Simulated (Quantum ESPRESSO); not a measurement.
# Monolayer T-TaSe2: surface electronic structure, part 5 of 7

How far below the vacuum do the levels of monolayer T-TaSe2 lie, and where along the normal do they sit? The plain 1×1 cell leaves out the charge-density wave that the real sheet forms. Spin–orbit coupling is left out of the bands unless a step names it.

Quantum ESPRESSO 7.5; DFT, PBEsol, plane waves, ultrasoft GBRV pseudopotentials, scalar-relativistic.

So far, work function, upper face (eV): step 5 (planar potential and vacuum level) 4.70.

### Step 6. Bands by layer (continued)

Peaks of A(k,E) at the labelled points: for each region the eleven nearest the zero at most, each over 6 % of that point's highest, and the highest may be left out; weight and spread sum the levels within three half widths or 0.3 eV, so near peaks share levels. Peaks of the spectral function, the first 40 of 48 rows:

```
point  weight on  E (eV)  A (1/eV)  weight near the peak  rms spread of levels (eV)
    K      total   -5.24     5.912                     6                      0.153
    K      total   -4.96     9.336                     6                      0.153
    K      total   -3.34     12.77                     6                      0.007
    K      total    1.48     9.542                     6                      0.129
    K        top   -5.24       1.7                 1.635                      0.154
    K        top   -4.96     2.472                 1.635                      0.154
    K        top   -3.36     3.766                 1.774                      0.008
    K        top    1.48     1.321                 0.683                      0.089
    K     middle   -4.96     2.719                  1.61                      0.142
    K     middle   -3.36     3.874                 1.814                      0.005
    K     middle    1.26     4.752                 4.107                      0.133
    K     middle    1.48      6.15                 4.107                      0.133
    Γ      total   -6.02      4.29                     2                          0
    Γ      total   -3.26     8.646                     4                          0
    Γ      total   -2.42     4.585                     2                          0
    Γ      total   -0.14     11.25                    10                      0.154
    Γ      total    0.12     13.48                    10                      0.154
    Γ        top   -6.02     0.963                 0.449                          0
    Γ        top   -3.26     1.368                 0.622                          0
    Γ        top   -2.42     1.347                 0.607                          0
    Γ        top   -0.16     3.399                 2.112                      0.156
    Γ     middle   -6.02     2.167                 1.012                          0
    Γ     middle   -3.26     4.603                 2.152                          0
    Γ     middle   -2.42     1.136                 0.454                          0
    Γ     middle    0.12     7.786                  4.18                      0.092
    M      total   -6.46     4.316                     2                          0
    M      total   -4.74     4.544                     2                          0
    M      total   -4.02     4.751                     2                          0
    M      total    -3.4      4.75                     2                          0
    M      total   -2.64     4.612                     2                          0
    M      total   -1.58     4.744                     2                          0
    M      total   -1.08     4.686                     2                          0
    M      total     2.1     4.626                     2                          0
    M        top   -6.46     1.103                  0.51                          0
    M        top   -4.74     1.526                 0.685                          0
    M        top   -4.02     1.151                 0.476                          0
    M        top    -3.4     1.113                 0.461                          0
    M        top   -2.64     1.322                 0.579                          0
    M        top   -1.58     1.544                 0.682                          0
    M        top   -1.08     0.857                 0.338                          0
```

States with weight above 0.08 nearest the zero at K of the zone, within the window kept, -6.5 to 2.2 eV (levels that the program groups as degenerate share a row):

```
E (eV)  weight, total  weight, top  weight, middle  spin
 -3.35           1.00         0.02            0.41  down
 -3.35           1.00         0.02            0.41    up
 -3.34           1.00         0.38            0.09  down
 -3.34           1.00         0.38            0.09    up
  1.22           1.00         0.04            0.80  down
  1.22           1.00         0.04            0.80    up
  1.49           1.00         0.20            0.63  down
  1.49           1.00         0.20            0.63    up
  1.49           1.00         0.10            0.63  down
  1.49           1.00         0.10            0.63    up
```

States with weight above 0.08 nearest the zero at Γ of the zone, within the window kept, -6.5 to 2.2 eV (levels that the program groups as degenerate share a row):

```
E (eV)  weight, total  weight, top  weight, middle  spin
 -3.27           2.00         0.31            1.08  down
 -3.27           2.00         0.31            1.08    up
 -2.41           1.00         0.30            0.23  down
 -2.41           1.00         0.30            0.23    up
 -0.17           2.00         0.74            0.18  down
 -0.17           2.00         0.74            0.18    up
  0.11           2.00         0.12            1.50  down
  0.11           2.00         0.12            1.50    up
  0.21           1.00         0.20            0.41  down
  0.21           1.00         0.20            0.41    up
```

States with weight above 0.08 nearest the zero at M of the zone, within the window kept, -6.5 to 2.2 eV (levels that the program groups as degenerate share a row):

```
E (eV)  weight, total  weight, top  weight, middle  spin
 -3.40           1.00         0.23            0.35  down
 -3.40           1.00         0.23            0.35    up
 -2.64           1.00         0.29            0.31  down
 -2.64           1.00         0.29            0.31    up
 -1.58           1.00         0.34            0.15  down
 -1.58           1.00         0.34            0.15    up
 -1.08           1.00         0.17            0.50  down
 -1.08           1.00         0.17            0.50    up
  2.10           1.00         0.01            0.94  down
  2.10           1.00         0.01            0.94    up
```

### Step 7. Constant-energy maps: self-consistent run

Analysers record intensity over the zone at fixed energy, so the same weights are taken on a square grid of wave vectors.

The input, scf.in:

```
&control
  calculation = 'scf'
  prefix = 'pes'
  outdir = './tmp'
  pseudo_dir = './pp'
  tprnfor = .true.
/
&system
  ibrav = 0
  nat = 3
  ntyp = 2
  ecutwfc = 40.0
  ecutrho = 200.0
  occupations = 'smearing'
  nbnd = 21
  smearing = 'fd'
  degauss = 0.00367
  nspin = 2
  starting_magnetization(2) = -0.046
/
&electrons
  conv_thr = 3e-09
  mixing_beta = 0.3
  electron_maxstep = 120
  mixing_mode = 'local-TF'
/
ATOMIC_SPECIES
Se 78.9710 se_pbesol_v1.uspp.F.UPF
Ta 180.9479 ta_pbesol_v1.uspp.F.UPF
CELL_PARAMETERS angstrom
 3.492970690 0.000000000 0.000000000
 -1.746485350 3.024999940 0.000000000
 0.000000000 0.000000000 18.269612950
ATOMIC_POSITIONS crystal
Se 0.666666670 0.333333330 0.588869380
Ta 0.000000000 0.000000000 0.500002330
Se 0.333333330 0.666666670 0.411138310
K_POINTS automatic
12 12 1 0 0 0
```

Launch:

```bash
$ OMP_NUM_THREADS=1 mpirun -n 8 pw.x -nk 8 -in scf.in > scf.out
```

The log of the run:

```text
[banner, memory and clock lines left out]
Program PWSCF v.7.5 starts

          URL

     Message from routine setup:
     using ibrav=0 with symmetry is DISCOURAGED, use correct ibrav instead

     G-vector sticks info

     bravais-lattice index     =            0
     lattice parameter (alat)  =       6.6008  a.u.
     unit-cell volume          =    1302.7055 (a.u.)^3
     number of atoms/cell      =            3
     number of atomic types    =            2
     number of electrons       =        25.00
     number of Kohn-Sham states=           21
     kinetic-energy cutoff     =      40.0000  Ry
     charge density cutoff     =     200.0000  Ry
     scf convergence threshold =      3.0E-09
     mixing beta               =       0.3000
     number of iterations used =            8  local-TF  mixing
     Exchange-correlation= SLA  PW   PSX  PSC
                           (   1   4  10   8   0   0   0)

     celldm(1)=   6.600758  celldm(2)=   0.000000  celldm(3)=   0.000000
     celldm(4)=   0.000000  celldm(5)=   0.000000  celldm(6)=   0.000000

     crystal axes: (cart. coord. in units of alat)
               a(1) = (   1.000000   0.000000   0.000000 )
               a(2) = (  -0.500000   0.866025   0.000000 )
               a(3) = (   0.000000   0.000000   5.230394 )

     reciprocal axes: (cart. coord. in units 2 pi/alat)
               b(1) = (  1.000000  0.577351 -0.000000 )
               b(2) = (  0.000000  1.154701  0.000000 )
               b(3) = (  0.000000 -0.000000  0.191190 )

     PseudoPot. # 1 for Se read from file:
     ./pp/se_pbesol_v1.uspp.F.UPF
     Pseudo is Ultrasoft + core correction, Zval =  6.0
     Generated by new atomic code, or converted to UPF format
     Using radial grid of  877 points,  6 beta functions with:
                l(1) =   0
                l(2) =   0
                l(3) =   1
                l(4) =   1
                l(5) =   2
                l(6) =   2
     Q(r) pseudized with  8 coefficients,  rinner =    1.300   1.300   1.300
                                                       1.300   1.300

     PseudoPot. # 2 for Ta read from file:
     ./pp/ta_pbesol_v1.uspp.F.UPF
     Pseudo is Ultrasoft + core correction, Zval = 13.0
     Generated by new atomic code, or converted to UPF format
     Using radial grid of  921 points,  7 beta functions with:
                l(1) =   0
                l(2) =   0
                l(3) =   1
                l(4) =   1
                l(5) =   2
                l(6) =   2
                l(7) =   3
     Q(r) pseudized with  6 coefficients,  rinner =    1.300   1.300   1.300
                                                       1.300   1.300   1.300
                                                       1.300

     atomic species   valence    mass     pseudopotential
     Se                6.00    78.97100     Se( 1.00)
     Ta               13.00   180.94790     Ta( 1.00)

     Starting magnetic structure
     atomic species   magnetization
     Se              0.000
     Ta             -0.046

     12 Sym. Ops., with inversion, found

   Cartesian axes

     site n.     atom                  positions (alat units)
         1        Se     tau(   1) = (   0.5000000   0.2886750   3.0800189  )
         2        Ta     tau(   2) = (   0.0000000   0.0000000   2.6152092  )
         3        Se     tau(   3) = (  -0.0000000   0.5773500   2.1504154  )

     number of k points=    19  Fermi-Dirac smearing, width (Ry)=  0.0037
                       cart. coord. in units 2pi/alat
        k(    1) = (   0.0000000   0.0000000   0.0000000), wk =   0.0069444
        k(    2) = (   0.0000000   0.0962251   0.0000000), wk =   0.0416667
        k(    3) = (   0.0000000   0.1924502   0.0000000), wk =   0.0416667
        k(    4) = (   0.0000000   0.2886753   0.0000000), wk =   0.0416667
        k(    5) = (   0.0000000   0.3849004   0.0000000), wk =   0.0416667
        k(    6) = (   0.0000000   0.4811254   0.0000000), wk =   0.0416667
        k(    7) = (   0.0000000  -0.5773505   0.0000000), wk =   0.0208333
        k(    8) = (   0.0833333   0.1443376   0.0000000), wk =   0.0416667
        k(    9) = (   0.0833333   0.2405627   0.0000000), wk =   0.0833333
        k(   10) = (   0.0833333   0.3367878   0.0000000), wk =   0.0833333
        k(   11) = (   0.0833333   0.4330129   0.0000000), wk =   0.0833333
        k(   12) = (   0.0833333   0.5292380   0.0000000), wk =   0.0833333
        k(   13) = (   0.1666667   0.2886753   0.0000000), wk =   0.0416667
        k(   14) = (   0.1666667   0.3849004   0.0000000), wk =   0.0833333
        k(   15) = (   0.1666667   0.4811254   0.0000000), wk =   0.0833333
        k(   16) = (   0.1666667   0.5773505   0.0000000), wk =   0.0416667
        k(   17) = (   0.2500000   0.4330129   0.0000000), wk =   0.0416667
        k(   18) = (   0.2500000   0.5292380   0.0000000), wk =   0.0833333
        k(   19) = (   0.3333333   0.5773505   0.0000000), wk =   0.0138889

     Dense  grid:    62273 G-vectors     FFT dimensions: (  30,  30, 160)

     Smooth grid:    44485 G-vectors     FFT dimensions: (  27,  27, 144)

     Generating pointlists ...
     new r_m :   0.3057 (alat units)  2.0181 (a.u.) for type    1
     new r_m :   0.3057 (alat units)  2.0181 (a.u.) for type    2

     Initial potential from superposition of free atoms

     starting charge      24.9989, renormalised to      25.0000

     negative rho (up, down):  4.436E-02 4.866E-02
     Starting wfcs are   21 randomized atomic wfcs

     per-process dynamical memory:    63.9 Mb

     Self-consistent Calculation

     iteration #  1     ecut=    40.00 Ry     beta= 0.30
     Davidson diagonalization with overlap
     ethr =  1.00E-02,  avg # of iterations =  7.1

     Threshold (ethr) on eigenvalues was too large:
     Diagonalizing with lowered threshold

     Davidson diagonalization with overlap
     ethr =  2.95E-04,  avg # of iterations =  3.7

     negative rho (up, down):  4.496E-02 4.806E-02

     total energy              =    -228.54346070 Ry
     estimated scf accuracy    <       0.07971311 Ry

     total magnetization       =    -0.14 Bohr mag/cell
     absolute magnetization    =     0.19 Bohr mag/cell

     iteration #  2     ecut=    40.00 Ry     beta= 0.30
     Davidson diagonalization with overlap
     ethr =  3.19E-04,  avg # of iterations =  1.0

     negative rho (up, down):  4.702E-02 4.733E-02

     total energy              =    -228.52841107 Ry
     estimated scf accuracy    <       0.04674667 Ry

     total magnetization       =    -0.12 Bohr mag/cell
[...]
Davidson diagonalization with overlap
     ethr =  5.19E-11,  avg # of iterations =  1.0

     negative rho (up, down):  4.852E-02 4.852E-02

     total energy              =    -228.53126358 Ry
     estimated scf accuracy    <       0.00000001 Ry

     total magnetization       =     0.00 Bohr mag/cell
     absolute magnetization    =     0.00 Bohr mag/cell

     iteration # 16     ecut=    40.00 Ry     beta= 0.30
     Davidson diagonalization with overlap
     ethr =  4.63E-11,  avg # of iterations =  1.8

     negative rho (up, down):  4.852E-02 4.852E-02

     total energy              =    -228.53126370 Ry
     estimated scf accuracy    <          7.9E-09 Ry

     total magnetization       =    -0.00 Bohr mag/cell
     absolute magnetization    =     0.00 Bohr mag/cell

     iteration # 17     ecut=    40.00 Ry     beta= 0.30
     Davidson diagonalization with overlap
     ethr =  3.18E-11,  avg # of iterations =  2.3

     negative rho (up, down):  4.852E-02 4.852E-02

     total energy              =    -228.53126394 Ry
     estimated scf accuracy    <          3.4E-09 Ry

     total magnetization       =    -0.00 Bohr mag/cell
     absolute magnetization    =     0.00 Bohr mag/cell

     iteration # 18     ecut=    40.00 Ry     beta= 0.30
     Davidson diagonalization with overlap
     ethr =  1.34E-11,  avg # of iterations =  1.8

     negative rho (up, down):  4.852E-02 4.852E-02

     Magnetic moment per site  (integrated on atomic sphere of radius R)
     atom   1 (R=0.306)  charge=  4.0263  magn=  0.0000
     atom   2 (R=0.306)  charge=  9.8894  magn= -0.0001
     atom   3 (R=0.306)  charge=  4.0263  magn=  0.0000

     End of self-consistent calculation

 ------ SPIN UP ------------

          k = 0.0000 0.0000 0.0000 (  5613 PWs)   bands (ev):

   -68.5255 -34.9576 -34.9576 -34.9327 -14.3771 -13.1908  -5.7179  -2.9648
    -2.9648  -2.1098   0.1387   0.1387   0.4117   0.4117   0.5116   4.0780
     4.3447   4.3447   4.6873   4.8986   5.5074

          k = 0.0000 0.0962 0.0000 (  5611 PWs)   bands (ev):

   -68.5250 -34.9702 -34.9605 -34.9301 -14.2862 -13.1672  -5.6005  -3.3489
    -2.9200  -1.8078  -0.8674  -0.4241   0.3965   0.9763   1.0069   3.8186
     4.2864   4.3287   4.8432   5.1302   6.1244

          k = 0.0000 0.1925 0.0000 (  5597 PWs)   bands (ev):

   -68.5238 -35.0041 -34.9684 -34.9232 -14.0275 -13.1006  -5.2723  -3.9075
    -2.8268  -2.2598  -1.5078  -0.9778   0.1591   1.4217   1.5268   3.3029
     4.2279   4.7932   5.2385   5.6934   7.0043

          k = 0.0000 0.2887 0.0000 (  5572 PWs)   bands (ev):

   -68.5220 -35.0502 -34.9790 -34.9137 -13.6481 -12.9986  -4.8904  -4.2917
    -3.5173  -2.8000  -1.6190  -1.2921  -0.2320   1.7854   1.8805   3.4485
     4.3130   5.3827   5.8001   6.2949   6.7591

          k = 0.0000 0.3849 0.0000 (  5542 PWs)   bands (ev):

   -68.5203 -35.0960 -34.9895 -34.9039 -13.2557 -12.8510  -5.1982  -4.4314
    -3.8761  -2.9050  -2.0549  -1.3478  -0.5486   2.1168   2.2027   4.1363
     4.4891   5.5604   6.0585   6.2655   6.8219

          k = 0.0000 0.4811 0.0000 (  5550 PWs)   bands (ev):

   -68.5190 -35.1293 -34.9974 -34.8970 -13.0324 -12.6236  -5.8771  -4.4922
    -3.6548  -3.0375  -2.3547  -1.3014  -0.7139   2.3148   2.6595   4.6027
     4.6313   5.1452   5.4177   7.0867   7.4057

          k = 0.0000-0.5774 0.0000 (  5538 PWs)   bands (ev):

   -68.5185 -35.1413 -35.0001 -34.8946 -12.9779 -12.4964  -6.1593  -4.4323
    -3.7149  -3.0919  -2.3337  -1.2760  -0.7715   2.4053   2.9029   4.3631
     4.6823   4.9003   5.8081   6.9372   8.0962

          k = 0.0833 0.1443 0.0000 (  5609 PWs)   bands (ev):

   -68.5242 -34.9927 -34.9666 -34.9254 -14.1111 -13.1223  -5.3754  -3.7602
    -2.8791  -1.7384  -1.6148  -1.0149   0.4391   1.1610   1.4427   3.5198
     4.0460   4.6664   5.1180   5.5318   6.8554

          k = 0.0833 0.2406 0.0000 (  5568 PWs)   bands (ev):

[...]
3.9483   5.1556   5.6195   6.0977   7.2482

          k = 0.0833 0.3368 0.0000 (  5549 PWs)   bands (ev):

[...]
4.2976   5.8120   6.1768   6.4977   6.8505

          k = 0.0833 0.4330 0.0000 (  5547 PWs)   bands (ev):

[...]
4.8399   5.4786   6.1256   6.7415   7.3137

          k = 0.0833 0.5292 0.0000 (  5545 PWs)   bands (ev):

[...]
4.6390   5.3762   5.8365   7.5373   7.7128

          k = 0.1667 0.2887 0.0000 (  5557 PWs)   bands (ev):

[...]
4.2019   5.7044   6.2042   6.6416   7.0886

          k = 0.1667 0.3849 0.0000 (  5565 PWs)   bands (ev):

[...]
4.8133   6.3050   6.4855   6.8756   7.2256

          k = 0.1667 0.4811 0.0000 (  5565 PWs)   bands (ev):

[...]
5.0354   5.9181   6.4802   7.3052   7.7724

          k = 0.1667 0.5774 0.0000 (  5554 PWs)   bands (ev):

[...]
4.7451   6.0898   6.1883   7.9339   8.2505

          k = 0.2500 0.4330 0.0000 (  5571 PWs)   bands (ev):

[...]
------ SPIN DOWN ----------

[...]
k = 0.0000-0.5774 0.0000 (  5538 PWs)   bands (ev):

[...]
k = 0.0833 0.5292 0.0000 (  5545 PWs)   bands (ev):

[...]
4.6390   5.3762   5.8365   7.5373   7.7128

          k = 0.1667 0.2887 0.0000 (  5557 PWs)   bands (ev):

[...]
4.2018   5.7044   6.2042   6.6416   7.0886

          k = 0.1667 0.3849 0.0000 (  5565 PWs)   bands (ev):

[...]
4.8132   6.3050   6.4855   6.8756   7.2256

          k = 0.1667 0.4811 0.0000 (  5565 PWs)   bands (ev):

[...]
5.0354   5.9181   6.4802   7.3052   7.7724

          k = 0.1667 0.5774 0.0000 (  5554 PWs)   bands (ev):

   -68.5182 -35.1257 -35.0295 -34.8925 -12.8309 -12.5145  -5.7917  -4.5095
    -3.5792  -3.2690  -2.9618  -2.4231   0.4332   2.2701   2.4796   3.8179
     4.7450   6.0898   6.1883   7.9338   8.2505

          k = 0.2500 0.4330 0.0000 (  5571 PWs)   bands (ev):

   -68.5186 -35.1066 -35.0361 -34.8946 -12.7640 -12.7485  -5.2172  -4.6172
    -3.5928  -3.3262  -3.3062  -2.3517   1.0893   1.3321   2.6590   3.3913
     5.1525   6.2891   6.9865   7.0282   7.6386

          k = 0.2500 0.5292 0.0000 (  5564 PWs)   bands (ev):

   -68.5179 -35.1080 -35.0552 -34.8913 -12.7016 -12.5697  -5.3528  -4.6036
    -4.0206  -3.2879  -3.1414  -2.6682   1.0578   1.7889   2.3341   3.7171
     4.8595   6.1170   7.0470   7.6621   8.5389

          k = 0.3333 0.5774 0.0000 (  5550 PWs)   bands (ev):

   -68.5177 -35.0854 -35.0854 -34.8899 -12.5973 -12.5881  -4.9679  -4.6468
    -4.6391  -3.0529  -3.0456  -3.0365   1.5223   1.7945   1.7955   4.2937
     4.2960   5.9983   7.8981   7.8983   8.3344

     the Fermi energy is     0.3039 ev

!    total energy              =    -228.53126399 Ry
     estimated scf accuracy    <          2.1E-09 Ry
     smearing contrib. (-TS)   =      -0.00089352 Ry
     internal energy E=F+TS    =    -228.53037046 Ry

     The total energy is F=E-TS. E is the sum of the following terms:
     one-electron contribution =    -725.94548764 Ry
     hartree contribution      =     363.48437876 Ry
     xc contribution           =    -100.83877740 Ry
     ewald contribution        =     234.76951581 Ry

     total magnetization       =    -0.00 Bohr mag/cell
     absolute magnetization    =     0.00 Bohr mag/cell

     convergence has been achieved in  18 iterations

     negative rho (up, down):  4.852E-02 4.852E-02

     Forces acting on atoms (cartesian axes, Ry/au):

     atom    1 type  1   force =     0.00000000    0.00000000    0.00228989
     atom    2 type  2   force =     0.00000000    0.00000000    0.00000000
     atom    3 type  1   force =     0.00000000   -0.00000000   -0.00228989

     Total force =     0.003238     Total SCF correction =     0.000168

     XML data file, charge density, pseudopotentials, collected wavefunctions

                                        0.00s GPU  (     426 calls)
```

It took 29 s on 8 MPI ranks of Arm Neoverse V2, shared host; 3.9 min of CPU time.

(Part 5 of 7 ends here.)

[Logs are printed without paths, hosts, clocks, repeated set-up lines and the standing remarks that a program may print on its own settings, such as how far it seeks lower states.]

[Hosts, paths, dates, database ids (printed as entryN), source tags and the programs' standing remarks are cut or masked in the printed files.]

[Maps of the electrostatic potential energy from the unnamed code leave out the sawtooth potential of an applied field or a dipole correction, so their vacuum need not be flat; work functions include it.]
